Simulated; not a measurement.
# Tc of LaSi3Rh (I4mm) from its phonons

Wanted: λ, ω_log and Tc of LaSi3Rh (I4mm). The cell shown first is a relaxed one, from steps not shown here.

Calculated with an electronic-structure code; DFT PBEsol, scalar-relativistic, plane waves, PAW.

**What experiment says.**

For LaRhSi3 (arc-melted annealed polycrystal), “Specific heat and muSR study on the noncentrosymmetric superconductor LaRhSi3” (2011, arxiv:1108.0193) gives, by magnetic susceptibility, resistivity and specific heat: superconducting transition temperature (zero-field transition) 2.16 ± 0.08 K.

Report form: the programs' logs are mostly left out.

### 1. The cell after earlier relaxation steps

The structure is tetragonal, space group I4mm (No. 107). The conventional cell has a = 4.239 Å, b = 4.239 Å, c = 9.793 Å, α = 90.00°, β = 90.00°, γ = 90.00°. Nearest to La lie 12 Si at 3.12 to 3.33 Å and 5 Rh at 3.36 to 3.39 Å. Nearest to Si lie 1 Rh at 2.37 Å and 4 Si at 2.58 Å and 4 La at 3.12 Å. Si has 2 Rh at 2.37 Å and 6 Si at 2.58 to 3.00 Å and 4 La at 3.15 to 3.33 Å nearest. Nearest to Rh lie 5 Si at 2.37 Å and 5 La at 3.36 to 3.39 Å. Farther neighbours are not listed.

Structure file:

```cif
data_structure
_symmetry_space_group_name_H-M 'I4mm'
_symmetry_Int_Tables_number 107
_cell_length_a 4.2389
_cell_length_b 4.2389
_cell_length_c 9.7934
_cell_angle_alpha 90.000
_cell_angle_beta 90.000
_cell_angle_gamma 90.000
_cell_volume 175.97
loop_
_atom_site_label
_atom_site_type_symbol
_atom_site_symmetry_multiplicity
_atom_site_Wyckoff_symbol
_atom_site_fract_x
_atom_site_fract_y
_atom_site_fract_z
_atom_site_occupancy
La1 La 2 a 0.50000 0.50000 0.49988 1
Si1 Si 2 a 0.00000 0.00000 0.41199 1
Si2 Si 4 b 0.50000 0.00000 0.26207 1
Rh1 Rh 2 a 0.50000 0.50000 0.15399 1
```

### 2. Resistivity: q 3×3×3, k 9×9×9, scattering 16×16×16

The run that gives the couplings also evaluates McMillan's and Allen and Dynes's formulas and, where asked, the Eliashberg equations, over a range of μ*.

Input file input.yaml:

```yaml
crystal:
  lattice:
    - [-2.1194588738, 2.1194588738, 4.8966953987]
    - [2.1194588738, -2.1194588738, 4.8966953987]
    - [2.1194588738, 2.1194588738, -4.8966953987]
  atoms:
    - { symbol: La, position: [0.9998795344, 0.9998795344, 0.0] }
    - { symbol: Si, position: [0.4119899773, 0.4119899773, 0.0] }
    - { symbol: Si, position: [0.262069589, 0.762069589, 0.5] }
    - { symbol: Si, position: [0.762069589, 0.262069589, 0.5] }
    - { symbol: Rh, position: [0.6539903002, 0.6539903002, 0.0] }
kpoints:
  mp_grid: { grid: [9, 9, 9] }
hamiltonian:
  xc: pbesol
scf:
  occupations: { method: methfessel_paxton, width: 0.2 }
output:
  eigenvalues: true
phonons:
  method: dfpt
  qmesh: [3, 3, 3]
  temperatures: { t_max: 1000, t_step: 50 }
  qpath:
    path:
      - [0.0, 0.0, 0.0]
      - [0.0, 0.0, 0.5]
      - [0.25, 0.25, 0.25]
      - [0.0, 0.5, 0.0]
      - [0.0, 0.0, 0.0]
      - [0.5, 0.5, -0.5]
    npoints: 6
  electrical_resistivity:
    mesh: [16, 16, 16]
    temperatures: [20.0, 50.0, 80.0, 100.0, 150.0, 200.0, 273.0, 300.0, 400.0, 500.0, 600.0, 800.0]
  superconductivity: { mesh: [16, 16, 16] }
```

On the command line:

```bash
$ dft run input.yaml --threads 16 --pin off --max-ram 61440MiB --backend cuda --events-out ev --progress --plain --runs-dir out --max-vram 78GiB
```

Run time: 1.8 min. Hardware: 1 × NVIDIA GB200 with 16 threads of Arm Neoverse V2, shared host; peak memory 7.7 GiB; 13 min of CPU time.

Numbers from this step:

```yaml
volume_per_atom: 17.60 Å³/atom
metallic_on_mesh: yes
gap_on_the_k_mesh: 0 eV
zero_point_energy: 0.2050 eV/cell
share_of_imaginary_modes_in_the_plain_interpolation_between_solved_wavevectors: 0
highest_frequency_solved_or_plainly_interpolated: 406.5 cm⁻¹
debye_temperature_second_moment: 449 K
resistivity_at_300_k: 27.62 μΩ cm, mean of the axes
coupling_constant_lambda: 0.4518
density_of_states_at_the_fermi_level: 0.9459 states/eV a spin and cell
log_mean_phonon_energy_omega_log: 21.82 meV
transport_coupling_constant_lambda_tr: 0.445, 0.445, 0.4132 (xx, yy, zz)
drude_plasma_energy: 4.333, 4.333, 3.869 eV (xx, yy, zz)
resistivity_times_mean_free_path: 15.77, 15.77, 19.02 × 10⁻¹⁶ Ω m² (xx, yy, zz)
second_moment_phonon_energy_omega: 26.97 meV
```

An empty cell: under 1 mK by a formula, or no transition down to the floor of the Eliashberg search. Transition temperatures:

```
  μ*  McMillan Tc (K)  Allen–Dynes Tc (K)  isotropic Fermi-surface Tc (K)  isotropic full bandwidth Tc (K)  anisotropic Fermi-surface Tc (K)  anisotropic full bandwidth Tc (K)  anisotropic narrow window Tc (K)
0.08              2.8                2.86                            2.57                              2.6                              2.76                               2.82                              2.82
 0.1             1.99                2.03                            1.77                             1.79                              1.94                               1.98                              1.98
0.12             1.33                1.36                            1.15                             1.16                               1.3                               1.32                              1.33
0.13             1.06                1.08                           0.905                            0.909                              1.04                               1.06                              1.06
0.14            0.829               0.842                           0.698                              0.7                             0.823                              0.836                             0.838
0.16            0.467               0.474                           0.388                            0.387                             0.485                              0.492                             0.494
 0.2           0.0943              0.0955                               -                                -                             0.128                              0.129                             0.131
```

### 3. Coupling and resistivity: q 4×4×4, k 12×12×12, scattering 20×20×20

The next rung changes the q mesh, which sets the reach of the force constants and couplings; the k mesh of the density and its response; the scattering mesh, which samples the Fermi surface.

input.yaml, as its differences from that of step 2:

```diff
@@ -12,3 +12,3 @@
 kpoints:
-  mp_grid: { grid: [9, 9, 9] }
+  mp_grid: { grid: [12, 12, 12] }
 hamiltonian:
@@ -21,3 +21,3 @@
   method: dfpt
-  qmesh: [3, 3, 3]
+  qmesh: [4, 4, 4]
   temperatures: { t_max: 1000, t_step: 50 }
@@ -33,4 +33,4 @@
   electrical_resistivity:
-    mesh: [16, 16, 16]
+    mesh: [20, 20, 20]
     temperatures: [20.0, 50.0, 80.0, 100.0, 150.0, 200.0, 273.0, 300.0, 400.0, 500.0, 600.0, 800.0]
-  superconductivity: { mesh: [16, 16, 16] }
+  superconductivity: { mesh: [20, 20, 20] }
```

Wall time 5.4 min (1 × NVIDIA GB200 with 16 threads); peak memory 19 GiB; 27 min of CPU time.

Numbers from this step:

```
zero-point energy                                 : 0.2048 eV/cell
highest frequency, solved or plainly interpolated : 407.1 cm⁻¹
resistivity at 300 K                              : 28.02 μΩ cm, mean of the axes
coupling constant λ                               : 0.4555
density of states at the Fermi level              : 0.9617 states/eV a spin and cell
log mean phonon energy ħω_log                     : 21.77 meV
transport coupling constant λ_tr                  : 0.45, 0.45, 0.4175 (xx, yy, zz)
Drude plasma energy                               : 4.292, 4.292, 3.824 eV (xx, yy, zz)
resistivity times mean free path                  : 15.8, 15.8, 19.3 × 10⁻¹⁶ Ω m² (xx, yy, zz)
second-moment phonon energy ħω₂                   : 26.96 meV
```

An empty cell: under 1 mK by a formula, or no transition down to the floor of the Eliashberg search. Transition temperatures:

```
  μ*  McMillan Tc (K)  Allen–Dynes Tc (K)  isotropic Fermi-surface Tc (K)  isotropic full bandwidth Tc (K)  anisotropic Fermi-surface Tc (K)  anisotropic full bandwidth Tc (K)  anisotropic narrow window Tc (K)
0.08             2.89                2.95                            2.65                             2.65                              2.84                               2.84                              2.84
 0.1             2.06                 2.1                            1.83                             1.83                              2.01                               2.01                                 2
0.12             1.39                1.42                             1.2                              1.2                              1.35                               1.35                              1.35
0.13             1.11                1.13                           0.948                            0.943                              1.09                               1.08                              1.09
0.14            0.873               0.888                           0.735                            0.729                             0.862                              0.857                              0.86
0.16            0.498               0.505                           0.413                            0.407                             0.513                              0.507                             0.512
 0.2            0.105               0.106                               -                                -                             0.139                              0.135                             0.138
```

Eliashberg function α²F against phonon energy; read off at these points:

```
phonon energy (meV)     α²F  α²F tr
                0.2       0       0
                1.4  1.0e-4       0
                3.0  0.0014  4.0e-4
                4.1  0.0031  0.0014
                5.7  0.0062  0.0039
                6.9  0.0096  0.0071
                8.5  0.0184   0.015
                9.7  0.0318  0.0271
               10.8  0.0553  0.0507
               12.4   0.135   0.139
               13.6  0.0665  0.0749
               15.2   0.174   0.166
               16.4   0.189   0.165
               17.9   0.196   0.183
               18.3   0.480   0.497
               19.1   0.226   0.212
               20.3   0.157   0.139
               21.9   0.119   0.121
               23.1  0.0834  0.0832
               24.6    0.13   0.143
               25.8    0.13  0.0971
               27.4       0       0
               28.6       0       0
               30.2       0       0
               31.3       0       0
               32.5   0.259   0.245
               32.9    1.03    1.06
               34.1  0.0826  0.0563
               35.3  0.0699  0.0706
               36.9   0.287   0.304
               38.0   0.364   0.328
               38.8   0.427   0.387
               39.6  0.0249  0.0281
               40.8       0       0
               42.0   0.004  0.0042
               42.8   0.513   0.471
               43.6   0.247   0.248
               44.8   0.148   0.141
               46.3  0.0921  0.0721
               46.7   0.122   0.113
               47.5  0.0756  0.0702
               49.1   0.032  0.0335
               50.3  0.0178  0.0165
```

The Eliashberg function α²F has structure finer than the step of the table below, so its rows give means over 2 meV, whole bins alone (the curve runs from 0.197 to 50.3 meV). Peaks (meV: height): α²F 18.3: 0.480, 32.9: 1.03, 38.8: 0.427, 42.8: 0.513; La 12.8: 0.0914, 14.8: 0.144; Si 18.3: 0.384, 32.9: 0.965, 38.8: 0.396, 42.8: 0.465; Rh 16.4: 0.0924, 18.7: 0.0697, 21.5: 0.0619, 32.9: 0.0524.

Table of Eliashberg function α²F by phonon energy; means over each step:

```
phonon energy (meV)      α²F       La       Si       Rh
                  2   5.5e-4   2.3e-4   1.4e-4   1.7e-4
                  4  0.00289  0.00131   7.5e-4   8.6e-4
                  6  0.00706  0.00325  0.00179  0.00204
                  8   0.0156  0.00763  0.00378  0.00422
                 10   0.0388   0.0208  0.00863  0.00940
                 12    0.102   0.0668   0.0179   0.0176
                 14    0.118   0.0817   0.0131   0.0235
                 16    0.182   0.0677   0.0326   0.0821
                 18    0.284   0.0349    0.183   0.0667
                 20    0.178   0.0104    0.117   0.0509
                 22    0.104  0.00516   0.0531   0.0456
                 24    0.109  0.00600   0.0804   0.0231
                 26   0.0491  0.00218   0.0375  0.00936
                 28        0        0        0        0
                 30        0        0        0        0
                 32    0.200  0.00248    0.190  0.00732
                 34    0.248  0.00527    0.235  0.00763
                 36    0.222  0.00397    0.199   0.0190
                 38    0.347  0.00772    0.310   0.0294
                 40   0.0721  0.00160   0.0676  0.00283
                 42    0.109   2.2e-4   0.0993  0.00992
                 44    0.222   8.3e-4    0.199   0.0222
                 46   0.0931   3.0e-4   0.0814   0.0114
                 48   0.0644   2.4e-4   0.0582  0.00593
```

Anisotropic full-bandwidth solution, weighted at the Fermi level. Gaps:

```
 mu*  T (K)  mean gap (meV)  5 % (meV)  95 % (meV)  mean Z
 0.1  0.501           0.295      0.244        0.38    1.45
 0.1      1           0.281      0.232       0.362    1.45
 0.1    1.5           0.226      0.186       0.291    1.45
 0.1    1.8           0.153      0.125       0.197    1.45
0.13  0.271           0.157      0.125        0.21    1.45
0.13  0.542           0.149      0.119         0.2    1.45
0.13  0.813            0.12     0.0948        0.16    1.45
0.13  0.975          0.0807     0.0637       0.108    1.45
0.16  0.127          0.0722     0.0545       0.101    1.45
0.16  0.254          0.0684     0.0516      0.0958    1.45
0.16   0.38          0.0547     0.0412      0.0766    1.45
0.16  0.456          0.0367     0.0277      0.0514    1.45
```

dTc/da2F against phonon energy:

```
phonon energy (meV)  dTc/da2F (K/meV)
                2.5              4.83
                5.0              3.44
                7.5              2.69
               10.0              2.21
               12.5              1.88
               15.0              1.63
               17.5              1.43
               20.0              1.28
               22.5              1.15
               25.0              1.04
               27.5             0.957
               30.0             0.880
               32.5             0.814
               35.0             0.755
               37.5             0.704
               40.0             0.658
               42.5             0.617
               45.0             0.581
               47.5             0.548
               50.0             0.518
```

Table of share of the Fermi-level states by lambda of a state:

```
lambda of a state  share of the Fermi-level states
            0.345                           0.0039
            0.358                           0.0067
            0.371                           0.0179
            0.384                           0.0201
            0.397                           0.0811
            0.410                            0.123
            0.423                            0.117
            0.435                           0.0952
            0.448                            0.164
            0.461                            0.100
            0.474                           0.0332
            0.487                           0.0565
            0.500                            0.018
            0.513                           0.0451
            0.526                           0.0242
            0.539                           0.0013
            0.552                           0.0034
            0.565                           0.0108
            0.578                           0.0192
            0.591                           0.0223
            0.604                                0
            0.616                           0.0026
            0.629                                0
            0.642                           0.0332
```

### 4. What came out

| Quantity | Value |
| --- | --- |
| meshes | q 4×4×4, k 12×12×12, scattering 20×20×20 |
| coupling constant λ | 0.456 |
| log mean phonon energy ħω_log | 21.8 meV |
| Allen–Dynes Tc at μ* = 0.1 | 2.1 K |
| Allen–Dynes Tc at μ* = 0.13 | 1.13 K |
| anisotropic Eliashberg Tc at μ* = 0.1 | 2.01 K |
| anisotropic Eliashberg Tc at μ* = 0.13 | 1.08 K |

What this shows: In the last run (PBEsol, q 4×4×4, k 12×12×12, scattering 20×20×20), with λ = 0.46 and ħω_log = 21.8 meV, Tc at μ* = 0.13 is 1.1 K by McMillan's formula, 1.1 K by Allen and Dynes's and 1.1 K by the anisotropic Eliashberg equations. Allen and Dynes's formula meets the measured 2.16 K at μ* near 0.10. Raising μ* from 0.10 to 0.16 lowers the Allen–Dynes value from 2.1 to 0.51 K. The mean gap at a quarter of Tc gives 2Δ/k_B Tc = 3.37, against 3.53 in weak-coupling theory. The gap spreads from 0.12 to 0.21 meV over nine tenths of the Fermi surface. By the run's own test λ is not converged in the fine mesh: it moves by 4 % between the two finest, and by up to 10 % in the other runs. The run's transport test calls it not converged in the mesh; ρ(300 K) moves by 3 % in the component that moves most. λ of these runs moves by 4 to 10 % between their two finest meshes, and Tc by more, so small gaps between the runs or to the measured value rank nothing. Over the runs, λ takes the values 0.452 and 0.456, in the order shown. μ* is a typed number, phonons are harmonic, and spin fluctuations are left out; at μ* = 0.13 McMillan's formula turns 1 % in λ into about 6.0 % in Tc.

Comparison with the measured values:

```
                                                   quantity  measured  Allen–Dynes, PBEsol, q 3×3×3, fine 16×16×16  Eliashberg, PBEsol, q 3×3×3, fine 16×16×16  Allen–Dynes, PBEsol, q 4×4×4, fine 20×20×20  Eliashberg, PBEsol, q 4×4×4, fine 20×20×20
superconducting transition temperature (μ* = 0.13) (kelvin)      2.16                               1.08 (-50.0 %)                              1.06 (-50.9 %)                               1.13 (-47.7 %)                              1.08 (-50.0 %)
```

Measured values from arxiv:1108.0193 (2011).

**Verdict.** For the superconducting transition temperature, of the levels listed nearest comes Allen–Dynes, PBEsol, q 4×4×4, fine 20×20×20 (-47.7 %, a clear miss) and farthest Eliashberg, PBEsol, q 3×3×3, fine 16×16×16 (-50.9 %, a clear miss). Limits of convergence are named above.

[Logs are printed without paths, hosts, clocks, repeated set-up lines and the standing remarks that a program may print on its own settings, such as how far it seeks lower states.]

[Hosts, paths, dates, database ids (printed as entryN), source tags and the programs' standing remarks are cut or masked in the printed files.]
